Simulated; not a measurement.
# Fe in Fmmm, not its usual structure: parallel and opposed starts

Wanted: the moments of Fe in Fmmm, not its usual structure and the energy of each order that was tried.

Method: PBEsol; plane-wave spin-polarised DFT, collinear, default PAW files, self-consistent single point.

This is not the structure that Fe takes at ambient pressure and room temperature (bcc); it is a model or a phase of other conditions.

## 1. Starting point

It takes space group Fmmm (No. 69, orthorhombic). Conventional cell: a = 2.997 Å, b = 3.883 Å, c = 3.930 Å, α = 90.00°, β = 90.00°, γ = 90.00°. Nearest to Fe lie 8 Fe at 2.45 to 2.47 Å.

## 2. Start 1: ferro +

A self-consistent run from these starting moments shows which magnetic state they lead to.

All moments start parallel, the simplest order.

The input, input.yaml:

```yaml
crystal:
  lattice:
    - [0.0, 1.9417396906, 1.9651051623]
    - [1.4984397099, 0.0, 1.9651051623]
    - [1.4984397099, 1.9417396906, 0.0]
  atoms:
    - { symbol: Fe, position: [0.0, 0.0, 0.0], spin: 2.8 }
magnetization:
  spin_polarized: true
kpoints:
  mp_grid: { grid: [16, 16, 16] }
hamiltonian:
  xc: pbesol
scf:
  occupations: { method: fermi_dirac, width: 0.1 }
  lower_state_search: "off"
checkpoint:
  write: ground.run
  compress: false
  write_wavefunctions: false
  write_every: 100000
```

The run is started by

```sh
dft run input.yaml --threads 4 --pin off --max-ram 8192MiB --backend cpu --events-out ev --progress --plain --runs-dir out
```

Numbers of over 12 decimals in the logs are rounded to 6 here.

What it wrote:

```text
Engine: dft, aarch64-unknown-linux-gnu
Pseudopotentials: kind: paw
Pseudopotential: Fe, paw, valence charge 16, recommended cutoff 420 eV (normal), Fe.paw
Functional definition: PBEsol
  exchange = pbesol_x
  correlation = pbesol_c
Crystal: 1 atoms, lattice volume = 11.435 Å³
Basis set: ecut = 420 eV, 221 PW (Γ)
Bands: 14, of which v1, the nominal top of the filled ones, is band 8 counted from 1 (7 counted from 0)
Symmetry: 8 space group operations
Space group: Fmmm (ITA 69), of the structure as read, at distance tolerance 2.3e-5 Å
Magnetic group: BNS 69.521 (UNI 619), of the structure as read, at distance tolerance 2.3e-5 Å
k-points: 621 of 4096
Non-local potential: Fe, projectors of the file, l = 0: 3, l = 1: 2, l = 2: 3, l = 3: 1
PAW form: soft (Blöchl's): semilocal exchange-correlation on the pseudo side does not see the compensation charge
PAW frozen core: Fe, regenerated for the run's functional, and the local potential with it (the file was generated under x = pbe(κ = 0.804, μ = 0.219515), c = pbe(β = 0.066725))
PAW one-centre angular grid: Fe, 590 points (default); XC on 64 Gauss nodes
Initial density: superposition of atomic densities (chi_scale 0.1, normalization cell)
Starting moments: Σ|m| = 2.8 μB on 1 of 1 site
Initial wavefunctions: pseudopotential atomic-orbital guess
Functional: x = pbesol(κ = 0.804, μ = 0.123457), c = pbesol(β = 0.046)
SCF iter   1: F=—  HF=-4448.746621 eV  |F-HF|=—  |Δ(HF+E_count)|=         —  Δρ=7.09e-2 (↑7.09e-2 ↓3.79e-2)  dr2=5.11e-1  dr2_m=1.47e-1  M=2.302 μB ∫|m|=2.320 μB  β_m=0.30  ethr=3.10e-3  ⟨swp⟩=4.7  Hψ=83036  notcnv=0
preconditioner: auto → none  [metal: Δε(μ)=0.003 eV  Ē_g=14.799 eV  σ=0.100 eV  W_gap=0.01  n_scr=0 (ndim 8)  ℏωp=31.1 eV  f_vac=0.000  D(μ)=1.03/eV (n_scr^D=12)]
SCF iter   2: F=—  HF=-4448.737634 eV  |F-HF|=—  |Δ(HF+E_count)|=   8.99e-3  Δρ=2.41e-2 (↑1.59e-2 ↓2.41e-2)  dr2=6.17e-3  dr2_m=3.91e-2  M=2.351 μB ∫|m|=2.379 μB  β_m=0.30  ethr=3.10e-3  ⟨swp⟩=2.0  Hψ=33723  notcnv=0  defer=629
SCF iter   3: F=—  HF=-4448.770906 eV  |F-HF|=—  |Δ(HF+E_count)|=   3.33e-2  Δρ=1.86e-2 (↑1.86e-2 ↓1.80e-2)  dr2=8.62e-3  dr2_m=3.04e-2  M=2.306 μB ∫|m|=2.349 μB  β_m=0.30  ethr=3.86e-5  ⟨swp⟩=2.0  Hψ=32967  notcnv=0  defer=631
SCF iter   4: F=—  HF=-4448.789363 eV  |F-HF|=—  |Δ(HF+E_count)|=   1.85e-2  Δρ=1.37e-2 (↑1.20e-2 ↓1.37e-2)  dr2=2.50e-3  dr2_m=1.65e-2  M=2.293 μB ∫|m|=2.346 μB  β_m=0.30  ethr=3.86e-5  ⟨swp⟩=2.0  Hψ=28429  notcnv=0  defer=631
SCF iter   5: F=—  HF=-4448.803464 eV  |F-HF|=—  |Δ(HF+E_count)|=   1.41e-2  Δρ=1.05e-2 (↑1.01e-2 ↓1.05e-2)  dr2=8.23e-5  dr2_m=1.10e-2  M=2.273 μB ∫|m|=2.335 μB  β_m=0.30  ethr=1.56e-5  ⟨swp⟩=1.5  Hψ=17816  notcnv=0  defer=631
SCF iter   6: F=—  HF=-4448.811880 eV  |F-HF|=—  |Δ(HF+E_count)|=   8.42e-3  Δρ=8.32e-3 (↑7.88e-3 ↓8.32e-3)  dr2=7.95e-5  dr2_m=6.85e-3  M=2.260 μB ∫|m|=2.330 μB  β_m=0.30  ethr=5.15e-7  ⟨swp⟩=2.0  Hψ=27201  notcnv=0  defer=631
SCF iter   7: F=—  HF=-4448.816654 eV  |F-HF|=—  |Δ(HF+E_count)|=   4.77e-3  Δρ=6.60e-3 (↑6.60e-3 ↓6.52e-3)  dr2=1.12e-5  dr2_m=4.50e-3  M=2.248 μB ∫|m|=2.324 μB  β_m=0.30  ethr=4.97e-7  ⟨swp⟩=2.0  Hψ=26317  notcnv=0  defer=631
Mixer restart at iter 7: flushing history
spin-set hold released at iteration 7 (site moments contracting): the magnetisation degrees of freedom join the quasi-Newton model from the next iteration; the mixer history was flushed
SCF iter   8: F=—  HF=-4448.819450 eV  |F-HF|=—  |Δ(HF+E_count)|=   2.80e-3  Δρ=5.26e-3 (↑5.21e-3 ↓5.26e-3)  dr2=4.34e-6  dr2_m=2.87e-3  M=2.239 μB ∫|m|=2.320 μB  β_m=0.64  ethr=7.02e-8  ⟨swp⟩=2.0  Hψ=27409  notcnv=0  defer=631
SCF iter   9: F=—  HF=-4448.823487 eV  |F-HF|=—  |Δ(HF+E_count)|=   4.04e-3  Δρ=1.74e-3 (↑1.74e-3 ↓6.66e-4)  dr2=1.19e-4  dr2_m=1.38e-4  M=2.206 μB ∫|m|=2.302 μB  β_m=0.82  ethr=2.71e-8  ⟨swp⟩=3.7  Hψ=38067  notcnv=0  defer=631
SCF iter  10: F=—  HF=-4448.823628 eV  |F-HF|=—  |Δ(HF+E_count)|=   1.42e-4  Δρ=1.35e-3 (↑1.34e-3 ↓1.35e-3)  dr2=5.18e-4  dr2_m=1.60e-6  M=2.205 μB ∫|m|=2.301 μB  β_m=0.66  ethr=2.71e-8  ⟨swp⟩=3.1  Hψ=34297  notcnv=0  defer=631
SCF iter  11: F=—  HF=-4448.823522 eV  |F-HF|=—  |Δ(HF+E_count)|=   1.06e-4  Δρ=5.18e-4 (↑2.07e-4 ↓5.18e-4)  dr2=3.68e-5  dr2_m=2.88e-6  M=2.202 μB ∫|m|=2.298 μB  β_m=0.83  ethr=2.71e-8  ⟨swp⟩=2.1  Hψ=27838  notcnv=0  defer=631
SCF iter  12: F=—  HF=-4448.823517 eV  |F-HF|=—  |Δ(HF+E_count)|=   4.73e-6  Δρ=1.51e-4 (↑5.27e-5 ↓1.51e-4)  dr2=2.90e-6  dr2_m=2.97e-7  M=2.201 μB ∫|m|=2.296 μB  β_m=0.91  ethr=2.71e-8  ⟨swp⟩=2.6  Hψ=26106  notcnv=0  defer=631
SCF iter  13: F=—  HF=-4448.823517 eV  |F-HF|=—  |Δ(HF+E_count)|=   2.73e-7  Δρ=2.71e-5 (↑1.57e-5 ↓2.71e-5)  dr2=1.06e-7  dr2_m=5.83e-9  M=2.200 μB ∫|m|=2.295 μB  β_m=0.77  ethr=1.81e-8  ⟨swp⟩=1.7  Hψ=19847  notcnv=0  defer=631
SCF iter  14: F=-4448.823517 eV  HF=-4448.823517 eV  |F-HF|=1.00e-9  |Δ(HF+E_count)|=   2.05e-8  Δρ=2.23e-6 (↑2.23e-6 ↓1.87e-6)  dr2=1.06e-9  dr2_m=7.39e-11  M=2.200 μB ∫|m|=2.295 μB  ethr=6.25e-10  ⟨swp⟩=2.0  Hψ=32497  notcnv=0
SCF 1 converged in 14 iterations: F = -4448.823517 eV  dr2 = 1.06e-9
  greatest PAW one-centre occupation: 1.002 electrons in one spin orbital (limit 2), on the Fe atom at site 0 (counted from 0), in its partial waves of l = 1
SCF converged after 14 iterations
Magnetization: 2.2001 μB (9.1001 up, 6.8999 down)
Absolute magnetization: 2.2949 μB (∫|ρ↑−ρ↓|, with the PAW one-centre terms)
Spin contamination: 0.0328 ħ² per cell (⟨S²⟩ above its minimum at these occupations)
Per-site moments (μB) at R_I (Å): [(2.233304, 1.011733)]
Free energy (F): -4448.823517 eV
Harris-Foulkes:  -4448.823517 eV  (|F-HF|=1.00e-9)
Internal energy: -4448.789475 eV  (E = F + TS)
E sigma→0 (E₀):  -4448.806496 eV
Entropy (-TS):   -0.034042 eV (-34.042 meV/atom)
Fermi energy:    18.259438 eV
--- Per-component energies (eV) ---
  E_band       = -214.869401
  E_kinetic    = 350.392590
  E_local      = -2072.358295  (includes V_loc(G=0)·N_el)
  E_nonlocal   = 219.832225
  E_hartree    = 867.952607
  E_xc         = -117.036447
  E_vxc        = -151.321050  (∫ρ·V_xc dr)
  E_paw        = -1334.867330  (= ΣΔE_a)
  E_vpaw       = -297.319120  (= ΣTr[D̂ρ^β])
  E_aug_tail   = 0.000952  (compensation charges beyond the density's cutoff)
  E_ewald      = -2362.884979
  E_core_change = 0.179202  (= ΣΔE_core)
  E_smearing   = -0.034042  (= −TS)
  E_closure    = 0.000000  (closes the sum)
  Σ components = -4448.823517   (vs F -4448.823517, Δ=0.00e0)
```

The job ended after 4 s (4 threads of Arm Neoverse V2, shared host; peak memory 0.41 GiB; 14 s of CPU time).

Site moment by atom:

```tsv
atom	site moment (μB)
Fe1	2.23
```

The run ends ferromagnetic, with moments up to 2.23 μB.

## 3. Run 2 (antiferro q=(0,1/2,1/2) +−)

Wavevectors q are in fractions of the reciprocal vectors of the first cell as typed.

Now an order with opposed moments, at the same cutoff and smearing.

The cell is doubled to 2 atoms to hold this order.

input.yaml, the sections that differ from step 2:

```yaml
crystal:
  lattice:
    - [0.0, 1.9417396906, 1.9651051623]
    - [2.9968794198, 0.0, 3.9302103246]
    - [2.9968794198, 1.9417396906, 1.9651051623]
  atoms:
    - { symbol: Fe, position: [0.0, 0.0, 0.0], spin: 2.8 }
    - { symbol: Fe, position: [0.0, 0.5, 0.0], spin: -2.8 }
kpoints:
  mp_grid: { grid: [16, 8, 16] }
# magnetization, hamiltonian, scf, checkpoint: as in step 2
```

What it wrote:

```text
basis.fft_grid_basis auto: the FFT boxes are laid along the combinations [[1, 0, 0], [0, 1, -1], [-1, 0, 1]] of the cell's own vectors, 2.763, 2.763 and 2.997 Å long. The dense box has 20×20×24 points. Along the cell's own vectors, as sized, it would have 20×36×30, 2.25 times as many. basis.fft_grid_basis: typed keeps the cell's own vectors: state it where this run's energies or levels are differenced outside the engine with another run's, or held beside a run that keeps those vectors.
[...]
Crystal: 2 atoms, lattice volume = 22.871 Å³
Basis set: ecut = 420 eV, 459 PW (Γ), FFT grids on a1, a2−a3, −a1+a3
Bands: 23, of which v1, the nominal top of the filled ones, is band 16 counted from 1 (15 counted from 0)
Symmetry: 8 space group operations
[...]
k-points: 333 of 2048
[...]
Starting moments: Σ|m| = 5.6 μB on 2 of 2 sites
Starting magnetic order: antiferromagnet; a translation exchanges its spin sublattices: spin-degenerate at every k-point
[...]
SCF iter   1: F=—  HF=-8896.893267 eV  |F-HF|=—  |Δ(HF+E_count)|=         —  Δρ=7.53e-2 (↑7.53e-2 ↓7.53e-2)  dr2=1.25e0  dr2_m=7.30e-1  M=0.000 μB ∫|m|=4.312 μB  β_m=0.30  ethr=3.10e-3  ⟨swp⟩=4.5  Hψ=28112  notcnv=0  defer=3
[...]
SCF iter  20: F=-8896.921605 eV  HF=-8896.921605 eV  |F-HF|=8.44e-9  |Δ(HF+E_count)|=   3.92e-7  Δρ=8.21e-6 (↑8.21e-6 ↓8.21e-6)  dr2=2.09e-9  dr2_m=1.20e-8  M=0.000 μB ∫|m|=3.043 μB  ethr=7.32e-11  ⟨swp⟩=3.0  Hψ=18668  notcnv=0
SCF 1 converged in 20 iterations: F = -8896.921605 eV  dr2 = 2.09e-9
[...]
SCF converged after 20 iterations
Magnetization: 0.0000 μB (16.0000 up, 16.0000 down)
Absolute magnetization: 3.0433 μB (∫|ρ↑−ρ↓|, with the PAW one-centre terms)
[...]
Per-site moments (μB) at R_I (Å): [(1.465428, 1.011733), (-1.465428, 1.011733)]
Free energy (F): -8896.921605 eV
[...]
Internal energy: -8896.748359 eV  (E = F + TS)
E sigma→0 (E₀):  -8896.834982 eV
Entropy (-TS):   -0.173247 eV (-86.623 meV/atom)
Fermi energy:    18.442382 eV
[...]
```

It took 4.2 s on 4 threads; peak memory 0.46 GiB; 16 s of CPU time.

Site moment by atom:

```tsv
atom	site moment (μB)
Fe1	1.47
Fe2	-1.47
```

The run ends antiferromagnetic, with moments up to 1.47 μB, 363 meV an atom above the first run in free energy.

## 4. Run 3 (antiferro q=(0,0,1/2) +−)

A self-consistent run from these starting moments shows which magnetic state they lead to.

This order needs a doubled cell of 2 atoms.

This run holds the same structure in another cell (b 4.942 → 2.471 Å, c 4.076 → 4.905 Å, α 34.0 → 68.3°, β 47.3 → 56.2°).

input.yaml, the sections that differ from step 3:

```yaml
crystal:
  lattice:
    - [0.0, 1.9417396906, 1.9651051623]
    - [1.4984397099, 0.0, 1.9651051623]
    - [2.9968794198, 3.8834793812, 0.0]
  atoms:
    - { symbol: Fe, position: [0.0, 0.0, 0.0], spin: 2.8 }
    - { symbol: Fe, position: [0.0, 0.0, 0.5], spin: -2.8 }
kpoints:
  mp_grid: { grid: [16, 16, 8] }
# magnetization, hamiltonian, scf, checkpoint: as in step 3
```

What it wrote:

```text
[...]
Crystal: 2 atoms, lattice volume = 22.871 Å³
Basis set: ecut = 420 eV, 439 PW (Γ)
Bands: 23, of which v1, the nominal top of the filled ones, is band 16 counted from 1 (15 counted from 0)
Symmetry: 2 space group operations
[...]
k-points: 1028 of 2048
[...]
Starting moments: Σ|m| = 5.6 μB on 2 of 2 sites
[...]
SCF converged after 17 iterations
Magnetization: 0.0000 μB (16.0000 up, 16.0000 down)
Absolute magnetization: 3.9516 μB (∫|ρ↑−ρ↓|, with the PAW one-centre terms)
[...]
Per-site moments (μB) at R_I (Å): [(1.913067, 1.011733), (-1.913067, 1.011733)]
Free energy (F): -8897.258578 eV
[...]
Internal energy: -8897.149724 eV  (E = F + TS)
E sigma→0 (E₀):  -8897.204151 eV
Entropy (-TS):   -0.108854 eV (-54.427 meV/atom)
Fermi energy:    18.497784 eV
[...]
```

Wall time 11 s (4 threads); peak memory 0.86 GiB; 44 s of CPU time.

Site moment by atom:

```tsv
atom	site moment (μB)
Fe1	1.91
Fe2	-1.91
```

The run ends antiferromagnetic, with moments up to 1.91 μB, 194 meV an atom above the first run in free energy.

## 5. Start 4: antiferro q=(1/2,1/2,0) +−

The cell is doubled to 2 atoms to hold this order.

This run holds the same structure in another cell (a 2.763 → 5.525 Å, b 2.471 → 4.633 Å, c 4.905 → 2.453 Å, α 68.3 → 58.0°, γ 55.6 → 26.1°).

input.yaml, the sections that differ from step 4:

```yaml
crystal:
  lattice:
    - [0.0, 3.8834793812, 3.9302103246]
    - [1.4984397099, 1.9417396906, 3.9302103246]
    - [1.4984397099, 1.9417396906, 0.0]
  atoms:
    - { symbol: Fe, position: [0.0, 0.0, 0.0], spin: 2.8 }
    - { symbol: Fe, position: [0.5, 0.0, 0.0], spin: -2.8 }
kpoints:
  mp_grid: { grid: [8, 16, 16] }
# magnetization, hamiltonian, scf, checkpoint: as in step 4
```

What it wrote:

```text
[...]
Crystal: 2 atoms, lattice volume = 22.871 Å³
Basis set: ecut = 420 eV, 435 PW (Γ)
Bands: 23, of which v1, the nominal top of the filled ones, is band 16 counted from 1 (15 counted from 0)
Symmetry: 8 space group operations
[...]
k-points: 333 of 2048
[...]
Starting moments: Σ|m| = 5.6 μB on 2 of 2 sites
[...]
SCF converged after 17 iterations
Magnetization: 0.0000 μB (16.0000 up, 16.0000 down)
Absolute magnetization: 3.8863 μB (∫|ρ↑−ρ↓|, with the PAW one-centre terms)
[...]
Per-site moments (μB) at R_I (Å): [(1.876633, 1.011733), (-1.876633, 1.011733)]
Free energy (F): -8897.360779 eV
[...]
Internal energy: -8897.273038 eV  (E = F + TS)
E sigma→0 (E₀):  -8897.316909 eV
Entropy (-TS):   -0.087741 eV (-43.871 meV/atom)
Fermi energy:    18.475663 eV
[...]
```

Run time: 3.9 s. Hardware: 4 threads; peak memory 0.47 GiB.

The run ends antiferromagnetic, with moments up to 1.88 μB, 143 meV an atom above the first run in free energy.

## 6. Order 5, typed as antiferro q=(1/2,0,1/2) +−

This order needs a doubled cell of 2 atoms.

This run holds the same structure in another cell (b 4.633 → 2.471 Å, c 2.453 → 4.603 Å, α 58.0 → 57.5°, β 56.2 → 26.3°, γ 26.1 → 55.6°).

Edit input.yaml of step 5 so:

```diff
@@ -3,4 +3,4 @@
     - [0.0, 3.8834793812, 3.9302103246]
-    - [1.4984397099, 1.9417396906, 3.9302103246]
-    - [1.4984397099, 1.9417396906, 0.0]
+    - [1.4984397099, 0.0, 1.9651051623]
+    - [1.4984397099, 3.8834793812, 1.9651051623]
   atoms:
```

What it wrote:

```text
[...]
Crystal: 2 atoms, lattice volume = 22.871 Å³
Basis set: ecut = 420 eV, 443 PW (Γ)
Bands: 23, of which v1, the nominal top of the filled ones, is band 16 counted from 1 (15 counted from 0)
Symmetry: 8 space group operations
[...]
k-points: 333 of 2048
[...]
Starting moments: Σ|m| = 5.6 μB on 2 of 2 sites
[...]
SCF converged after 17 iterations
Magnetization: 0.0000 μB (16.0000 up, 16.0000 down)
Absolute magnetization: 3.8421 μB (∫|ρ↑−ρ↓|, with the PAW one-centre terms)
[...]
Per-site moments (μB) at R_I (Å): [(1.855552, 1.011733), (-1.855552, 1.011733)]
Free energy (F): -8897.340452 eV
[...]
Internal energy: -8897.249729 eV  (E = F + TS)
E sigma→0 (E₀):  -8897.295091 eV
Entropy (-TS):   -0.090723 eV (-45.361 meV/atom)
Fermi energy:    18.483703 eV
[...]
```

It took 4.3 s on 4 threads; peak memory 0.47 GiB; 16 s of CPU time.

The run ends antiferromagnetic, with moments up to 1.86 μB, 153 meV an atom above the first run in free energy.

## 7. Energies of the orders

Lowest of the starts tried; no proof of the ground state. Ranking, by row:

```tsv
typed order	final state	order kept	energy over the lowest (meV an atom)	energy (meV a magnetic atom)	largest moment (μB)	net moment (μB a cell)	atoms
ferro +	ferromagnetic	yes	0	0	2.233	2.2	1
antiferro q=(1/2,1/2,0) +-	antiferromagnetic	yes	143.1	143.1	1.877	0	2
antiferro q=(1/2,0,1/2) +-	antiferromagnetic	yes	153.3	153.3	1.856	0	2
antiferro q=(0,0,1/2) +-	antiferromagnetic	yes	194.2	194.2	1.913	0	2
antiferro q=(0,1/2,1/2) +-	antiferromagnetic	yes	362.7	362.7	1.465	0	2
```

## 8. Check by the couplings

Couplings from a run on the lowest state (constrained moments), the nearest shells, then any above a tenth of the largest J:

```tsv
pair	distance (Å)	mean J (meV)	range within the shell (meV)
Fe–Fe	2.45	13.5	0
Fe–Fe	2.47	12.5	0
Fe–Fe	2.76	8.28	0
Fe–Fe	3.00	11.4	0
Fe–Fe	3.88	0.230	0
Fe–Fe	3.93	0.335	0
Fe–Fe	4.08	-0.0919	0
Fe–Fe	4.60	-3.01	0
Fe–Fe	4.63	-3.00	0
Fe–Fe	7.36	1.84	0
Fe–Fe	7.41	1.56	0
```

With E = −Σ J e·e over ordered pairs, summed pair by pair out to 10.29 Å, the orders cost (meV a magnetic atom):

```tsv
typed order	self-consistent	from the couplings
ferro +	0.0	0.0
antiferro q=(1/2,1/2,0) +-	143.1	124.8
antiferro q=(1/2,0,1/2) +-	153.3	134.6
antiferro q=(0,0,1/2) +-	194.2	150.9
antiferro q=(0,1/2,1/2) +-	362.7	154.8
```

## 9. What came out

```
lowest state found                : ferromagnetic (typed ferro +)
largest site moment in that state : 2.23 μB
net moment a cell in that state   : 2.2 μB
next state                        : antiferromagnetic, 143 meV a magnetic atom higher
```

What this shows: Of the runs that finished, the ferromagnetic state from the start «ferro +» lies lowest, with moments up to 2.23 μB, 143 meV a magnetic atom below the next, an antiferromagnetic state. The couplings rank the orders as the self-consistent runs do; the largest miss is 208 meV, on an order at 363 meV.

What this leaves open: Only free energies at a smearing of 0.1 eV are compared; with states at the Fermi level the differences shift at zero width. Only 5 distinct collinear end states were compared; further patterns, canted and longer-period orders are not in the ranking. The cell is a computed entry of a database, at its computed volume; whether it is the phase that this substance takes at low temperature was not checked, so the results belong to this structure alone. The program's own search for lower states was off in the run that this rests on.

[Logs and program files are shortened in this print: banners, set-up blocks, solver, clock and traceback lines can be left out without a mark of their own.]

[Logs are printed without paths, hosts, clocks, repeated set-up lines and the standing remarks that a program may print on its own settings, such as how far it seeks lower states.]

[Hosts, paths, dates, database ids (printed as entryN), source tags and the programs' standing remarks are cut or masked in the printed files.]

[Where a cell is said to come from a database of computed structures, the database is the Materials Project.]
